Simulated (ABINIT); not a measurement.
## KBr: electron–phonon self-energy of the band edges in ABINIT

Wanted: Fan–Migdal and Debye–Waller terms at the band edges of KBr, and their convergence with the wavevector mesh.

Calculated with ABINIT 10.8.3; DFT LDA, scalar-relativistic, plane waves, PseudoDojo norm-conserving pseudopotentials.

### Step 1. Set-up

It takes space group Fm-3m (No. 225, cubic). Conventional cell: a = 6.600 Å, b = 6.600 Å, c = 6.600 Å, α = 90.00°, β = 90.00°, γ = 90.00°. Nearest to K lie 6 Br at 3.30 Å. Nearest to Br lie 6 K at 3.30 Å. Farther neighbours and most contacts between anions are not listed.

### Step 2. Relaxing the structure

Gaps and masses hang on the geometry, which is therefore relaxed at this level first.

relax.abi

```
# relaxation
ionmov 2
optcell 2
ecutsm 0.5
dilatmx 1.08
ntime 40
tolmxf 2.0d-06
tolvrs 1.0d-14
prtwf 0
prtden 0
chksymtnons 0

# basis, mesh and filling
ecut 36.0
ngkpt 4 4 4
nshiftk 1
shiftk 0.0 0.0 0.0
istwfk *1
occopt 1
nband 8
nstep 100
diemac 9.0
prtebands 0
prtgsr 0

# cell and atoms
acell 8.819171838 8.819171838 8.819171838
rprim 
    -0.7071067812 0.0 0.7071067812
    0.0 0.7071067812 0.7071067812
    -0.7071067812 0.7071067812 0.0
ntypat 2
znucl 19 35
natom 2
typat 1 2
xred 
    0.0 0.0 0.0
    0.5 0.5 0.5
pp_dirpath "./pseudo"
pseudos "K.upf, Br.upf"
```

Started as:

```sh
OMP_NUM_THREADS=1 mpirun -n 4 abinit relax.abi > relax.log
```

Numbers of over 12 decimals in the logs are rounded to 6 here.

The log of the run:

```text
- input  file    -> relax.abi
- output file    -> relax.abo
- root for input  files -> relaxi
- root for output files -> relaxo

 Symmetries : space group Fm -3 m (#225); Bravais cF (face-center cubic)
================================================================================
 Values of the parameters that define the memory need of the present run
     intxc =       0    ionmov =       2      iscf =       7    lmnmax =       6
[...]
0.04688    0.09375
           xangst      0.0000000000E+00  0.0000000000E+00  0.0000000000E+00
[...]
xcart      0.0000000000E+00  0.0000000000E+00  0.0000000000E+00
                      -6.0196233136E+00  6.0196233136E+00  6.0196233136E+00
             xred      0.0000000000E+00  0.0000000000E+00  0.0000000000E+00
                       5.0000000000E-01  5.0000000000E-01  5.0000000000E-01
            znucl       19.00000   35.00000

================================================================================
[key lines of the parts left out:]
pressure_GPa:   1.5867E-05
Total energy (etotal) [Ha]= -4.58332753614370E+01
```

The job ended after 24 s (4 MPI ranks of Arm Neoverse V2, shared host; peak memory 0.1 GiB; 96 s of CPU time).

The steps of the relaxation:

| step | energy less that of the first step (eV) | largest force (eV/Å) | volume (Å³) |
| --- | --- | --- | --- |
| 1 | 0.0000 | 0.0000 | 71.87 |
| 2 | -0.0037 | 0.0000 | 71.51 |
| 3 | -0.0394 | 0.0000 | 63.26 |
| 4 | -0.0413 | 0.0000 | 64.90 |
| 5 | -0.0414 | 0.0000 | 64.65 |
| 6 | -0.0414 | 0.0000 | 64.65 |

| conventional cell, symmetrised | before | after | change |
| --- | --- | --- | --- |
| a (Å) | 6.600 | 6.371 | -3.5 % |
| b (Å) | 6.600 | 6.371 | -3.5 % |
| c (Å) | 6.600 | 6.371 | -3.5 % |
| volume (Å³/atom) | 35.94 | 32.32 | -10.1 % |

Final coordinates:

```xyz
2
Lattice="-3.1854 0.0000 3.1854 0.0000 3.1854 3.1854 -3.1854 3.1854 0.0000" Properties=species:S:1:pos:R:3 pbc="T T T"
K     0.0000    0.0000    0.0000
Br   -3.1854    3.1854    3.1854
```

This step gave:

- free energy: -1247.1870 eV
- volume per atom: 32.32 Å³
- pressure: 1.59e-5 GPa

The cell shrank by 10.1 % in volume.

### Step 3. Ground state

The ground state, with its potential written out for the Sternheimer part of the self-energy.

gs.abi

```
# ground state
tolvrs 1.0d-16
prtden 1
prtwf 1

# basis, mesh and filling
ecut 36.0
ngkpt 4 4 4
nshiftk 1
shiftk 0.0 0.0 0.0
istwfk *1
occopt 1
nband 8
nstep 100
diemac 9.0
prtebands 0
prtgsr 0

# cell and atoms
acell 8.51303293 8.51303293 8.51303293
rprim 
    -0.7071067812 0.0 0.7071067812
    0.0 0.7071067812 0.7071067812
    -0.7071067812 0.7071067812 0.0
ntypat 2
znucl 19 35
natom 2
typat 1 2
xred 
    0.0 0.0 0.0
    0.5 0.5 0.5
pp_dirpath "./pseudo"
pseudos "K.upf, Br.upf"

prtpot 1
```

Started as:

```sh
OMP_NUM_THREADS=1 mpirun -n 4 abinit gs.abi > gs.log
```

The log of the run:

```text
- input  file    -> gs.abi
- output file    -> gs.abo
- root for input  files -> gsi
- root for output files -> gso

 Symmetries : space group Fm -3 m (#225); Bravais cF (face-center cubic)
================================================================================
 Values of the parameters that define the memory need of the present run
     intxc =       0    ionmov =       0      iscf =       7    lmnmax =       6
     lnmax =       6     mgfft =      48  mpssoang =       3    mqgrid =    3001
[...]
wtk        0.01563    0.12500    0.06250    0.09375    0.37500    0.18750
                         0.04688    0.09375
           xangst      0.0000000000E+00  0.0000000000E+00  0.0000000000E+00
[...]
xcart      0.0000000000E+00  0.0000000000E+00  0.0000000000E+00
                      -6.0196233134E+00  6.0196233134E+00  6.0196233134E+00
             xred      0.0000000000E+00  0.0000000000E+00  0.0000000000E+00
                       5.0000000000E-01  5.0000000000E-01  5.0000000000E-01
            znucl       19.00000   35.00000

================================================================================
[key lines of the parts left out:]
pressure_GPa:  -5.9692E-03
```

The job ended after 4.4 s (4 MPI ranks; peak memory 0.09 GiB).

Numbers from this step:

```
pressure : -0.005969 GPa
```

The run ends at a pressure of -0.01 GPa.

### Step 4. Phonons and first-order potentials

Phonons and first-order potentials on the 4×4×4 mesh, with the field response for the long-range dipole terms.

dfpt.abi

```
ndtset 9

# common to the responses
getwfk_filepath "gso_WFK"
nqpt 1
kptopt 3
rfphon 1
rfatpol 1 2
rfdir 1 1 1
tolvrs 1.0d-08
prtpot 1
prtwf 0
prepgkk 0

# d/dk
qpt1 0.0 0.0 0.0
kptopt1 2
rfphon1 0
rfelfd1 2
iscf1 -3
tolvrs1 0.0
tolwfr1 1.0d-18
prtwf1 1
prtpot1 0

# zone centre: displacements and field
qpt2 0.0 0.0 0.0
kptopt2 2
rfelfd2 3
getddk2 1

# the other wavevectors
qpt3 0.25 0.0 0.0
qpt4 0.5 0.0 0.0
qpt5 0.25 0.25 0.0
qpt6 0.5 0.25 0.0
qpt7 -0.25 0.25 0.0
qpt8 0.5 0.5 0.0
qpt9 -0.25 0.5 0.25
getwfq_filepath3 "gso_WFK"
getwfq_filepath4 "gso_WFK"
getwfq_filepath5 "gso_WFK"
getwfq_filepath6 "gso_WFK"
getwfq_filepath7 "gso_WFK"
getwfq_filepath8 "gso_WFK"
getwfq_filepath9 "gso_WFK"

# basis, mesh and filling
ecut 36.0
ngkpt 4 4 4
nshiftk 1
shiftk 0.0 0.0 0.0
istwfk *1
occopt 1
nband 8
nstep 100
diemac 9.0
prtebands 0
prtgsr 0

# cell and atoms
acell 8.51303293 8.51303293 8.51303293
rprim 
    -0.7071067812 0.0 0.7071067812
    0.0 0.7071067812 0.7071067812
    -0.7071067812 0.7071067812 0.0
ntypat 2
znucl 19 35
natom 2
typat 1 2
xred 
    0.0 0.0 0.0
    0.5 0.5 0.5
pp_dirpath "./pseudo"
pseudos "K.upf, Br.upf"
```

Started as:

```sh
OMP_NUM_THREADS=1 mpirun -n 4 abinit dfpt.abi > dfpt.log
```

The log of the run:

```text
- input  file    -> dfpt.abi
- output file    -> dfpt.abo
- root for input  files -> dfpti
- root for output files -> dfpto

 DATASET    1 : space group Fm -3 m (#225); Bravais cF (face-center cubic)
================================================================================
 Values of the parameters that define the memory need for DATASET  1 (RF).
     intxc =       0      iscf =      -3    lmnmax =       6     lnmax =       6
     mgfft =      48  mpssoang =       3    mqgrid =    3001     natom =       2
[...]
[...]
                       outvars : Printing only first  50 k-points.
           xangst      0.0000000000E+00  0.0000000000E+00  0.0000000000E+00
[...]
xcart      0.0000000000E+00  0.0000000000E+00  0.0000000000E+00
                      -6.0196233134E+00  6.0196233134E+00  6.0196233134E+00
             xred      0.0000000000E+00  0.0000000000E+00  0.0000000000E+00
                       5.0000000000E-01  5.0000000000E-01  5.0000000000E-01
            znucl       19.00000   35.00000

================================================================================
```

Run time: 7.5 min. Hardware: 4 MPI ranks; peak memory 0.15 GiB.

ε∞:

```
2.80 0.00 0.00
0.00 2.80 0.00
0.00 0.00 2.80
```

The ε∞ is isotropic, 2.80.

### Step 5. Bands for the sum, k-mesh 4×4×4

The sum over wavevectors needs wavefunctions at k + q, with a few empty bands.

nscf4_18.abi

```
# bands on the mesh of the sum
iscf -2
getden_filepath "gso_DEN"
tolwfr 1.0d-16
nbdbuf 4
prtwf 1

# basis, mesh and filling
ecut 36.0
ngkpt 4 4 4
nshiftk 1
shiftk 0.0 0.0 0.0
istwfk *1
occopt 1
nband 22
nstep 100
diemac 9.0
prtebands 0
prtgsr 0

# cell and atoms
acell 8.51303293 8.51303293 8.51303293
rprim 
    -0.7071067812 0.0 0.7071067812
    0.0 0.7071067812 0.7071067812
    -0.7071067812 0.7071067812 0.0
ntypat 2
znucl 19 35
natom 2
typat 1 2
xred 
    0.0 0.0 0.0
    0.5 0.5 0.5
pp_dirpath "./pseudo"
pseudos "K.upf, Br.upf"
```

Started as:

```sh
OMP_NUM_THREADS=1 mpirun -n 4 abinit nscf4_18.abi > nscf4_18.log
```

The log of the run:

```text
- input  file    -> nscf4_18.abi
- output file    -> nscf4_18.abo
- root for input  files -> nscf4_18i
- root for output files -> nscf4_18o

 Symmetries : space group Fm -3 m (#225); Bravais cF (face-center cubic)
================================================================================
 Values of the parameters that define the memory need of the present run
     intxc =       0    ionmov =       0      iscf =      -2    lmnmax =       6
     lnmax =       6     mgfft =      48  mpssoang =       3    mqgrid =    3001
[...]
typat      1  2
              wtk        0.01563    0.12500    0.06250    0.09375    0.37500    0.18750
                         0.04688    0.09375
           xangst      0.0000000000E+00  0.0000000000E+00  0.0000000000E+00
[...]
xcart      0.0000000000E+00  0.0000000000E+00  0.0000000000E+00
                      -6.0196233134E+00  6.0196233134E+00  6.0196233134E+00
             xred      0.0000000000E+00  0.0000000000E+00  0.0000000000E+00
                       5.0000000000E-01  5.0000000000E-01  5.0000000000E-01
            znucl       19.00000   35.00000

================================================================================
```

It took 7.3 s on 4 MPI ranks; peak memory 0.08 GiB; 29 s of CPU time.

Numbers from this step:

| Quantity | Value |
| --- | --- |
| gap on the mesh of this run | 4.322 eV |

### Step 6. The electron–phonon self-energy, k-mesh 4×4×4, fine mesh 4×4×4

The Fan–Migdal and Debye–Waller terms at the band edges. High empty bands enter by the Sternheimer equation, and the divergence of polar coupling at the zone centre is integrated analytically.

eph_q4.abi

```
# electron-phonon self-energy
optdriver 7
eph_task 4
getddb_filepath "merged_DDB"
getdvdb_filepath "merged_DVDB"
getwfk_filepath "nscf4_18o_WFK"
getpot_filepath "gso_POT"
ddb_ngqpt 4 4 4
eph_ngqpt_fine 4 4 4
eph_stern 1
eph_intmeth 1
zcut 0.01 eV
tmesh 0.0 100.0 9
gw_qprange 0
symsigma 1
eph_frohl_ntheta 12
nfreqsp 241
freqspmax 2.4 eV
prtphdos 0
mixprec 1
boxcutmin 1.1
tolwfr 1.0d-14

# basis, mesh and filling
ecut 36.0
ngkpt 4 4 4
nshiftk 1
shiftk 0.0 0.0 0.0
istwfk *1
occopt 1
nband 18
nstep 100
diemac 9.0
prtebands 0
prtgsr 0

# cell and atoms
acell 8.51303293 8.51303293 8.51303293
rprim 
    -0.7071067812 0.0 0.7071067812
    0.0 0.7071067812 0.7071067812
    -0.7071067812 0.7071067812 0.0
ntypat 2
znucl 19 35
natom 2
typat 1 2
xred 
    0.0 0.0 0.0
    0.5 0.5 0.5
pp_dirpath "./pseudo"
pseudos "K.upf, Br.upf"
```

mrgddb.in

```
merged_DDB
merged
8
dfpto_DS2_DDB
dfpto_DS3_DDB
dfpto_DS4_DDB
dfpto_DS5_DDB
dfpto_DS6_DDB
dfpto_DS7_DDB
dfpto_DS8_DDB
dfpto_DS9_DDB
```

mrgdv.in

```
merged_DVDB
merged
28
dfpto_DS2_POT1
dfpto_DS2_POT4
dfpto_DS3_POT1
dfpto_DS3_POT2
dfpto_DS3_POT4
dfpto_DS3_POT5
dfpto_DS4_POT1
dfpto_DS4_POT2
dfpto_DS4_POT4
dfpto_DS4_POT5
dfpto_DS5_POT1
dfpto_DS5_POT4
dfpto_DS6_POT1
dfpto_DS6_POT2
dfpto_DS6_POT3
dfpto_DS6_POT4
dfpto_DS6_POT5
dfpto_DS6_POT6
dfpto_DS7_POT1
dfpto_DS7_POT3
dfpto_DS7_POT4
dfpto_DS7_POT6
dfpto_DS8_POT1
dfpto_DS8_POT4
dfpto_DS9_POT1
dfpto_DS9_POT2
dfpto_DS9_POT4
dfpto_DS9_POT5
```

Started as:

```sh
OMP_NUM_THREADS=1 mpirun -n 4 abinit eph_q4.abi > eph_q4.log
```

The log of the run:

```text
- input  file    -> eph_q4.abi
- output file    -> eph_q4.abo
- root for input  files -> eph_q4i
- root for output files -> eph_q4o

 Symmetries : space group Fm -3 m (#225); Bravais cF (face-center cubic)
================================================================================
 Values of the parameters that define the memory need of the present run
     intxc =       0    ionmov =       0      iscf =       7    lmnmax =       6
     lnmax =       6     mgfft =      27  mpssoang =       3    mqgrid =    3001
[...]
tolwfr      1.00000000E-14
            tmesh      0.00000000E+00  1.00000000E+02  9.00000000E+00
            typat      1  2
           xangst      0.0000000000E+00  0.0000000000E+00  0.0000000000E+00
[...]
xcart      0.0000000000E+00  0.0000000000E+00  0.0000000000E+00
                      -6.0196233134E+00  6.0196233134E+00  6.0196233134E+00
             xred      0.0000000000E+00  0.0000000000E+00  0.0000000000E+00
                       5.0000000000E-01  5.0000000000E-01  5.0000000000E-01
             zcut      3.67493222E-04 Hartree
            znucl       19.00000   35.00000

================================================================================
```

The job ended after 3.6 s (4 MPI ranks; peak memory 0.09 GiB; 14 s of CPU time).

Bands 1 to 8 are filled. Self energy, by row:

| T (K) | k1 | k2 | k3 | band | E_KS (eV) | E_QP (eV) | E_QP - E_KS (eV) | Re Sigma(E_KS) (eV) | Im Sigma(E_KS) (eV) | Z | Fan-Migdal (eV) | Debye-Waller (eV) |
| --- | --- | --- | --- | --- | --- | --- | --- | --- | --- | --- | --- | --- |
| 0 | 0 | 0 | 0 | 6 | 0.46 | 0.642 | 0.182 | 0.201 | -0.001 | 0.903 | -0.176 | 0.377 |
| 0 | 0 | 0 | 0 | 7 | 0.46 | 0.642 | 0.182 | 0.201 | -0.001 | 0.903 | -0.176 | 0.377 |
| 0 | 0 | 0 | 0 | 8 | 0.46 | 0.642 | 0.182 | 0.201 | -0.001 | 0.903 | -0.176 | 0.377 |
| 0 | 0 | 0 | 0 | 9 | 4.783 | 4.6 | -0.183 | -0.184 | 0 | 0.991 | -0.474 | 0.289 |
| 300 | 0 | 0 | 0 | 6 | 0.46 | 0.663 | 0.203 | 0.285 | -0.004 | 0.711 | -2.364 | 2.649 |
| 300 | 0 | 0 | 0 | 7 | 0.46 | 0.663 | 0.203 | 0.285 | -0.004 | 0.711 | -2.364 | 2.649 |
| 300 | 0 | 0 | 0 | 8 | 0.46 | 0.663 | 0.203 | 0.285 | -0.004 | 0.711 | -2.364 | 2.649 |
| 300 | 0 | 0 | 0 | 9 | 4.783 | 4.561 | -0.222 | -0.233 | 0 | 0.954 | -2.017 | 1.784 |
| 600 | 0 | 0 | 0 | 6 | 0.46 | 0.679 | 0.219 | 0.395 | -0.008 | 0.553 | -4.871 | 5.267 |
| 600 | 0 | 0 | 0 | 7 | 0.46 | 0.679 | 0.219 | 0.395 | -0.008 | 0.553 | -4.871 | 5.267 |
| 600 | 0 | 0 | 0 | 8 | 0.46 | 0.679 | 0.219 | 0.395 | -0.008 | 0.553 | -4.871 | 5.267 |
| 600 | 0 | 0 | 0 | 9 | 4.783 | 4.516 | -0.267 | -0.292 | -0.001 | 0.913 | -3.83 | 3.538 |

Non-adiabatic Allen-Heine-Cardona theory, fixed cell. Table of shift of the fundamental gap, on the mass shell by temperature:

| temperature (K) | shift of the fundamental gap, on the mass shell (meV) |
| --- | --- |
| 0 | -385 |
| 100 | -412 |
| 200 | -462 |
| 300 | -518 |
| 400 | -574 |
| 500 | -630 |
| 600 | -687 |
| 700 | -744 |
| 800 | -801 |

### Step 7. Self-energy, k-mesh 8×8×8, fine mesh 8×8×8

A denser mesh for the sum, with the potentials interpolated from the coarse one.

eph_q8.abi, as its differences from eph_q4.abi of step 6:

```diff
@@ -5,6 +5,6 @@
 getdvdb_filepath "merged_DVDB"
-getwfk_filepath "nscf4_18o_WFK"
+getwfk_filepath "nscf8_18o_WFK"
 getpot_filepath "gso_POT"
 ddb_ngqpt 4 4 4
-eph_ngqpt_fine 4 4 4
+eph_ngqpt_fine 8 8 8
 eph_stern 1
@@ -25,3 +25,3 @@
 ecut 36.0
-ngkpt 4 4 4
+ngkpt 8 8 8
 nshiftk 1
```

Started as:

```sh
OMP_NUM_THREADS=1 mpirun -n 4 abinit eph_q8.abi > eph_q8.log
```

The log of the run:

```text
- input  file    -> eph_q8.abi
- output file    -> eph_q8.abo
- root for input  files -> eph_q8i
- root for output files -> eph_q8o

 Symmetries : space group Fm -3 m (#225); Bravais cF (face-center cubic)
================================================================================
 Values of the parameters that define the memory need of the present run
     intxc =       0    ionmov =       0      iscf =       7    lmnmax =       6
     lnmax =       6     mgfft =      27  mpssoang =       3    mqgrid =    3001
[...]
tolwfr      1.00000000E-14
            tmesh      0.00000000E+00  1.00000000E+02  9.00000000E+00
            typat      1  2
           xangst      0.0000000000E+00  0.0000000000E+00  0.0000000000E+00
[...]
xcart      0.0000000000E+00  0.0000000000E+00  0.0000000000E+00
                      -6.0196233134E+00  6.0196233134E+00  6.0196233134E+00
             xred      0.0000000000E+00  0.0000000000E+00  0.0000000000E+00
                       5.0000000000E-01  5.0000000000E-01  5.0000000000E-01
             zcut      3.67493222E-04 Hartree
            znucl       19.00000   35.00000

================================================================================
```

The job ended after 8.5 s (4 MPI ranks; peak memory 0.12 GiB).

Bands 1 to 8 are filled; E_QP and Z are left blank where the level sits near a pole and the linearised equation fails. Self energy, by row:

| T (K) | k1 | k2 | k3 | band | E_KS (eV) | E_QP (eV) | E_QP - E_KS (eV) | Re Sigma(E_KS) (eV) | Im Sigma(E_KS) (eV) | Z | Fan-Migdal (eV) | Debye-Waller (eV) |
| --- | --- | --- | --- | --- | --- | --- | --- | --- | --- | --- | --- | --- |
| 0 | 0 | 0 | 0 | 6 | 0.46 | 0.563 | 0.103 | 0.136 | -0.003 | 0.754 | -0.252 | 0.388 |
| 0 | 0 | 0 | 0 | 7 | 0.46 | 0.563 | 0.103 | 0.136 | -0.003 | 0.754 | -0.252 | 0.388 |
| 0 | 0 | 0 | 0 | 8 | 0.46 | 0.563 | 0.103 | 0.136 | -0.003 | 0.754 | -0.252 | 0.388 |
| 0 | 0 | 0 | 0 | 9 | 4.783 | 4.681 | -0.101 | -0.103 | 0 | 0.982 | -0.4 | 0.297 |
| 300 | 0 | 0 | 0 | 6 | 0.46 | - | - | 0.269 | -0.014 | - | -2.616 | 2.885 |
| 300 | 0 | 0 | 0 | 7 | 0.46 | - | - | 0.269 | -0.014 | - | -2.616 | 2.885 |
| 300 | 0 | 0 | 0 | 8 | 0.46 | - | - | 0.269 | -0.014 | - | -2.616 | 2.885 |
| 300 | 0 | 0 | 0 | 9 | 4.783 | 4.633 | -0.149 | -0.161 | -0.001 | 0.926 | -2.101 | 1.94 |
| 600 | 0 | 0 | 0 | 6 | 0.46 | - | - | 0.452 | -0.03 | - | -5.286 | 5.738 |
| 600 | 0 | 0 | 0 | 7 | 0.46 | - | - | 0.452 | -0.03 | - | -5.286 | 5.738 |
| 600 | 0 | 0 | 0 | 8 | 0.46 | - | - | 0.452 | -0.03 | - | -5.286 | 5.738 |
| 600 | 0 | 0 | 0 | 9 | 4.783 | 4.58 | -0.202 | -0.234 | -0.002 | 0.863 | -4.084 | 3.85 |

Non-adiabatic Allen-Heine-Cardona theory, fixed cell. Shift of the fundamental gap, on the mass shell against temperature:

| temperature (K) | shift of the fundamental gap, on the mass shell (meV) |
| --- | --- |
| 0 | -239 |
| 100 | -273 |
| 200 | -348 |
| 300 | -430 |
| 400 | -515 |
| 500 | -601 |
| 600 | -686 |
| 700 | -773 |
| 800 | -859 |

On the mass shell the zero-point shift moves by +146 meV from the mesh before.

[end of part 1 of 3]

[Launcher and loader lines and one remark on files are left out of these logs.]

[Logs are printed without paths, hosts, clocks, repeated set-up lines and the standing remarks that a program may print on its own settings, such as how far it seeks lower states.]

[Hosts, paths, dates, database ids (printed as entryN), source tags and the programs' standing remarks are cut or masked in the printed files.]
